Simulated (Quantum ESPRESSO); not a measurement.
## GaP (F-43m): converging a phonon run

Aim: how the phonons of GaP (F-43m) move with one setting, and at what cost.

Method: DFT LDA, scalar-relativistic, plane waves, PseudoDojo norm-conserving pseudopotentials, in Quantum ESPRESSO 7.5.

Experimental background.

“Temperature dependence of the optical phonon reflection band in GaP” (2021, arxiv:2105.06662) quotes from earlier work for GaP, zinc blende (literature value (Ref. 21), 300 K): Raman mode (TO at Gamma) 367.3 cm⁻¹; infrared mode (TO at Gamma) 366.3 ± 0.3 cm⁻¹.

### 1. The structure

The structure is cubic, space group F-43m (No. 216). Conventional cell: a = 5.451 Å, b = 5.451 Å, c = 5.451 Å, α = 90.00°, β = 90.00°, γ = 90.00°. Nearest to Ga lie 4 P at 2.36 Å. Nearest to P lie 4 Ga at 2.36 Å. Farther neighbours are not listed.

As a file:

```
Ga P
1.0
    -2.72525    0.00000    2.72525
     0.00000    2.72525    2.72525
    -2.72525    2.72525    0.00000
Ga P
1 1
Direct
  0.00000 0.00000 0.00000
  0.25000 0.25000 0.25000
```

### 2. A probe with smearing

A cheap run with smearing and empty bands tells whether the crystal has a gap, which decides between fixed occupations and smearing later on.

The input, probe.in:

```
&CONTROL
  calculation = 'scf'
  prefix      = 'x'
  outdir      = './tmp'
  pseudo_dir  = './pseudo'
  tprnfor     = .true.
  tstress     = .true.
  verbosity   = 'high'
/
&SYSTEM
  ibrav       = 2
  celldm(1)   = 10.29995224
  nat         = 2
  ntyp        = 2
  ecutwfc     = 88.0
  occupations = 'smearing'
  smearing    = 'gaussian'
  degauss     = 0.01
/
&ELECTRONS
  conv_thr         = 1.0d-07
  mixing_beta      = 0.7
  electron_maxstep = 100
/
ATOMIC_SPECIES
 Ga     69.7230  Ga.upf
 P      30.9738  P.upf
ATOMIC_POSITIONS crystal
 Ga     0.000000000   0.000000000   0.000000000
 P      0.250000000   0.250000000   0.250000000
K_POINTS automatic
 6 6 6 0 0 0
```

On the command line:

```bash
$ OMP_NUM_THREADS=1 mpirun -n 4 pw.x -nk 4 -in probe.in > probe.out
```

The program printed:

```text
[banners, grids, parts of the stress and lines that vanish by symmetry left out]
Program PWSCF v.7.5
     bravais-lattice index     =            2
     lattice parameter (alat)  =      10.3000  a.u.
[...]
kinetic-energy cutoff     =      88.0000  Ry
     charge density cutoff     =     352.0000  Ry
     scf convergence threshold =      1.0E-07
[...]
Exchange-correlation= SLA  PW   NOGX NOGC
                           (   1   4   0   0   0   0   0)
[...]
24 Sym. Ops. (no inversion) found
[...]
(     0          1          0      )
                  (     0          0          1      )
[...]
(  0.0000000  1.0000000  0.0000000 )
                  (  0.0000000  0.0000000  1.0000000 )
[...]
(     1          0         -1      )
                  (     0          0         -1      )
[...]
(  0.0000000  1.0000000  0.0000000 )
[...]
(    -1          0          1      )
                  (    -1          0          0      )
[...]
(  0.0000000  0.0000000  1.0000000 )
                  (  0.0000000 -1.0000000  0.0000000 )
[...]
number of k points=    16  Gaussian smearing, width (Ry)=  0.0100
[...]
End of self-consistent calculation
[...]
the Fermi energy is     8.2342 ev
!    total energy              =    -166.69661172 Ry
[...]
convergence has been achieved in   6 iterations
[...]
atom    1 type  1   force =     0.00000000    0.00000000    0.00000000
     atom    2 type  2   force =     0.00000000    0.00000000    0.00000000
[...]
Total force =     0.000000     Total SCF correction =     0.000000
[...]
total   stress  (Ry/bohr**3)                   (kbar)     P=      -28.89
[...]
XML data file, charge density, pseudopotentials, collected wavefunctions

   JOB DONE.
```

It took 3.8 s on 4 MPI ranks of Arm Neoverse V1, shared host; 15 s of CPU time.

Read from the output:

- volume per atom: 20.24 Å³
- pressure: -2.889 GPa
- gap on the k-mesh: 1.498 eV

A gap of 1.5 eV opens on this mesh, so the crystal is taken as an insulator; the start stands at -2.9 GPa.

### 3. Relaxation

The relaxation runs at a cutoff a fifth above that of the response, since stress converges more slowly with the basis than frequencies do. Forces and stress are brought to rest with tight thresholds.

The input, relax.in:

```
&CONTROL
  calculation   = 'vc-relax'
  prefix        = 'x'
  outdir        = './tmp'
  pseudo_dir    = './pseudo'
  tprnfor       = .true.
  tstress       = .true.
  forc_conv_thr = 2.0d-05
  etot_conv_thr = 1.0d-07
  nstep         = 40
/
&SYSTEM
  ibrav       = 2
  celldm(1)   = 10.29995224
  nat         = 2
  ntyp        = 2
  ecutwfc     = 106
  occupations = 'fixed'
  nbnd        = 11
/
&ELECTRONS
  conv_thr         = 1.0d-11
  mixing_beta      = 0.7
  electron_maxstep = 100
/
&IONS
/
&CELL
  press_conv_thr = 0.2
/
ATOMIC_SPECIES
 Ga     69.7230  Ga.upf
 P      30.9738  P.upf
ATOMIC_POSITIONS crystal
 Ga     0.000000000   0.000000000   0.000000000
 P      0.250000000   0.250000000   0.250000000
K_POINTS automatic
 8 8 8 0 0 0
```

On the command line:

```bash
$ OMP_NUM_THREADS=1 mpirun -n 4 pw.x -nk 4 -in relax.in > relax.out
```

The program printed:

```text
[banners, grids, parts of the stress and lines that vanish by symmetry left out]
[banner, memory and clock lines left out]
Program PWSCF v.7.5

[...]
kinetic-energy cutoff     =     106.0000  Ry
     charge density cutoff     =     424.0000  Ry
     scf convergence threshold =      1.0E-11
[...]
energy convergence thresh.=      1.0E-07
     force convergence thresh. =      2.0E-05
     press convergence thresh. =      2.0E-01
     Exchange-correlation= SLA  PW   NOGX NOGC
                           (   1   4   0   0   0   0   0)
[...]
24 Sym. Ops. (no inversion) found
[...]
number of k points=    29
[...]
End of self-consistent calculation
[...]
highest occupied, lowest unoccupied level (ev):     7.3597    8.8594
!    total energy              =    -166.69776869 Ry
[...]
convergence has been achieved in  10 iterations
[...]
atom    1 type  1   force =     0.00000000    0.00000000    0.00000000
     atom    2 type  2   force =     0.00000000    0.00000000    0.00000000
     Total force =     0.000000     Total SCF correction =     0.000000
[...]
total   stress  (Ry/bohr**3)                   (kbar)     P=      -29.15
[...]
number of bfgs steps    =   0
[...]
CELL_PARAMETERS (alat= 10.29995224)
[...]
ATOMIC_POSITIONS (crystal)
Ga               0.0000000000        0.0000000000        0.0000000000
P                0.2500000000        0.2500000000        0.2500000000
[...]
New effective cutoffs (rho, wfc):  428.08  107.04
[...]
End of self-consistent calculation
[...]
highest occupied, lowest unoccupied level (ev):     7.5563    9.0339
!    total energy              =    -166.69840898 Ry
[...]
convergence has been achieved in   7 iterations
[...]
atom    1 type  1   force =     0.00000000    0.00000000   -0.00000000
     atom    2 type  2   force =    -0.00000000   -0.00000000    0.00000000
     Total force =     0.000000     Total SCF correction =     0.000000
[...]
total   stress  (Ry/bohr**3)                   (kbar)     P=      -17.31
[...]
number of bfgs steps    =   1
[...]
CELL_PARAMETERS (alat= 10.29995224)
[...]
ATOMIC_POSITIONS (crystal)
Ga              -0.0000000000        0.0000000000        0.0000000000
P                0.2500000000        0.2500000000        0.2500000000
[...]
New effective cutoffs (rho, wfc):  434.23  108.58
[...]
End of self-consistent calculation
[...]
highest occupied, lowest unoccupied level (ev):     7.8439    9.2789
!    total energy              =    -166.69872862 Ry
[...]
convergence has been achieved in   9 iterations
[...]
atom    1 type  1   force =    -0.00000000   -0.00000000    0.00000000
     atom    2 type  2   force =     0.00000000    0.00000000    0.00000000
     Total force =     0.000000     Total SCF correction =     0.000000
[...]
total   stress  (Ry/bohr**3)                   (kbar)     P=        1.16
[...]
number of bfgs steps    =   2
[...]
CELL_PARAMETERS (alat= 10.29995224)
[...]
ATOMIC_POSITIONS (crystal)
[...]
New effective cutoffs (rho, wfc):  433.84  108.48
[...]
End of self-consistent calculation
[...]
highest occupied, lowest unoccupied level (ev):     7.8259    9.2636
!    total energy              =    -166.69872995 Ry
[...]
convergence has been achieved in   7 iterations
[...]
atom    1 type  1   force =    -0.00000000    0.00000000   -0.00000000
     atom    2 type  2   force =    -0.00000000    0.00000000   -0.00000000
     Total force =     0.000000     Total SCF correction =     0.000000
[...]
total   stress  (Ry/bohr**3)                   (kbar)     P=       -0.04
[...]
number of bfgs steps    =   3
[...]
small trust_radius: resetting bfgs history
[...]
CELL_PARAMETERS (alat= 10.29995224)
[...]
ATOMIC_POSITIONS (crystal)
[...]
New effective cutoffs (rho, wfc):  433.85  108.49
[...]
End of self-consistent calculation
[...]
highest occupied, lowest unoccupied level (ev):     7.8262    9.2638
!    total energy              =    -166.69872995 Ry
[...]
convergence has been achieved in   4 iterations
[...]
atom    1 type  1   force =    -0.00000000   -0.00000000   -0.00000000
     atom    2 type  2   force =     0.00000000    0.00000000    0.00000000
     Total force =     0.000000     Total SCF correction =     0.000000
[...]
total   stress  (Ry/bohr**3)                   (kbar)     P=       -0.02
[...]
bfgs converged in   5 scf cycles and   4 bfgs steps
[...]
End of BFGS Geometry Optimization
     Final enthalpy           =    -166.6987299484 Ry
     File ./tmp/x.bfgs deleted, as requested
[...]
CELL_PARAMETERS (alat= 10.29995224)
[...]
ATOMIC_POSITIONS (crystal)
Ga              -0.0000000000        0.0000000000        0.0000000000
P                0.2500000000        0.2500000000        0.2500000000
[...]
Final scf calculation at the relaxed structure.
[...]
kinetic-energy cutoff     =     106.0000  Ry
     charge density cutoff     =     424.0000  Ry
     scf convergence threshold =      1.0E-13
[...]
press convergence thresh. =      2.0E-01
     Exchange-correlation= SLA  PW   NOGX NOGC
                           (   1   4   0   0   0   0   0)
[...]
24 Sym. Ops. (no inversion) found
[...]
number of k points=    29
[...]
End of self-consistent calculation
[...]
highest occupied, lowest unoccupied level (ev):     7.8262    9.2638
!    total energy              =    -166.69872460 Ry
[...]
convergence has been achieved in  12 iterations
[...]
atom    1 type  1   force =     0.00000000   -0.00000000    0.00000000
     atom    2 type  2   force =    -0.00000000   -0.00000000    0.00000000
     Total force =     0.000000     Total SCF correction =     0.000000
[...]
total   stress  (Ry/bohr**3)                   (kbar)     P=       -0.00
[...]
XML data file, charge density, pseudopotentials, collected wavefunctions
```

It took 45 s on 4 MPI ranks; 3 min of CPU time.

Step by step:

```
step  energy less that of the first step (eV)  largest force (eV/Å)  pressure (GPa)  volume (Å³)
   1                                   0.0000                0.0000           -2.92        40.48
   2                                  -0.0087                0.0000           -1.73        39.88
   3                                  -0.0131                0.0000            0.12        39.04
   4                                  -0.0131                0.0000            0.00        39.09
   5                                  -0.0131                0.0000            0.00        39.09
   6                                  -0.0130                0.0000            0.00        39.09
```

| conventional cell, symmetrised | before | after | change |
| --- | --- | --- | --- |
| a (Å) | 5.451 | 5.387 | -1.2 % |
| b (Å) | 5.451 | 5.387 | -1.2 % |
| c (Å) | 5.451 | 5.387 | -1.2 % |
| volume (Å³/atom) | 20.24 | 19.54 | -3.4 % |

The relaxed structure:

```
CELL_PARAMETERS angstrom
-2.69366 0.00000 2.69366
0.00000 2.69366 2.69366
-2.69366 2.69366 0.00000
ATOMIC_POSITIONS crystal
Ga 0.00000 0.00000 0.00000
P 0.25000 0.25000 0.25000
```

The last row of the table of steps is pw.x's closing run on a basis chosen anew for the final cell, so its energy can jump.

Numbers from this step:

- volume per atom: 19.54 Å³
- pressure: 0 GPa
- gap on the k-mesh: 1.438 eV

The volume changes by -3.4 % from the cell with which this run began.

### 4. Self-consistent run for the response

Perturbation theory inherits every error of the wavefunctions, so the threshold is set near the limit of the arithmetic. With a gap, occupations are fixed, which also allows the response to an electric field.

The input, scf.in:

```
&CONTROL
  calculation = 'scf'
  prefix      = 'x'
  outdir      = './tmp'
  pseudo_dir  = './pseudo'
  tprnfor     = .true.
  tstress     = .true.
/
&SYSTEM
  ibrav       = 2
  celldm(1)   = 10.18056104
  nat         = 2
  ntyp        = 2
  ecutwfc     = 88.0
  occupations = 'fixed'
  nbnd        = 11
/
&ELECTRONS
  conv_thr         = 1.0d-12
  mixing_beta      = 0.7
  electron_maxstep = 100
/
ATOMIC_SPECIES
 Ga     69.7230  Ga.upf
 P      30.9738  P.upf
ATOMIC_POSITIONS crystal
 Ga     0.000000000   0.000000000   0.000000000
 P      0.250000000   0.250000000   0.250000000
K_POINTS automatic
 8 8 8 0 0 0
```

On the command line:

```bash
$ OMP_NUM_THREADS=1 mpirun -n 4 pw.x -nk 4 -in scf.in > scf.out
```

The program printed:

```text
[banners, grids, parts of the stress and lines that vanish by symmetry left out]
[banner, memory and clock lines left out]
Program PWSCF v.7.5

[...]
kinetic-energy cutoff     =      88.0000  Ry
     charge density cutoff     =     352.0000  Ry
     scf convergence threshold =      1.0E-12
[...]
Exchange-correlation= SLA  PW   NOGX NOGC
                           (   1   4   0   0   0   0   0)
[...]
24 Sym. Ops. (no inversion) found
[...]
number of k points=    29
[...]
End of self-consistent calculation
[...]
highest occupied, lowest unoccupied level (ev):     7.8262    9.2638
!    total energy              =    -166.69869906 Ry
[...]
convergence has been achieved in  11 iterations
[...]
atom    1 type  1   force =     0.00000000    0.00000000    0.00000000
     atom    2 type  2   force =     0.00000000    0.00000000    0.00000000
     Total force =     0.000000     Total SCF correction =     0.000000
[...]
total   stress  (Ry/bohr**3)                   (kbar)     P=        0.01
[...]
XML data file, charge density, pseudopotentials, collected wavefunctions
```

Wall time 9.1 s (4 MPI ranks).

This step gave:

| Quantity | Value |
| --- | --- |
| pressure | 0.001 GPa |

The cell stands at 0.001 GPa, close enough for phonons.

[end of part 1 of 4]

[Host names and launcher messages were left out of these logs when they were recorded.]

[Logs are printed without paths, hosts, clocks, repeated set-up lines and the standing remarks that a program may print on its own settings, such as how far it seeks lower states.]

[Hosts, paths, dates, database ids (printed as entryN), source tags and the programs' standing remarks are cut or masked in the printed files.]
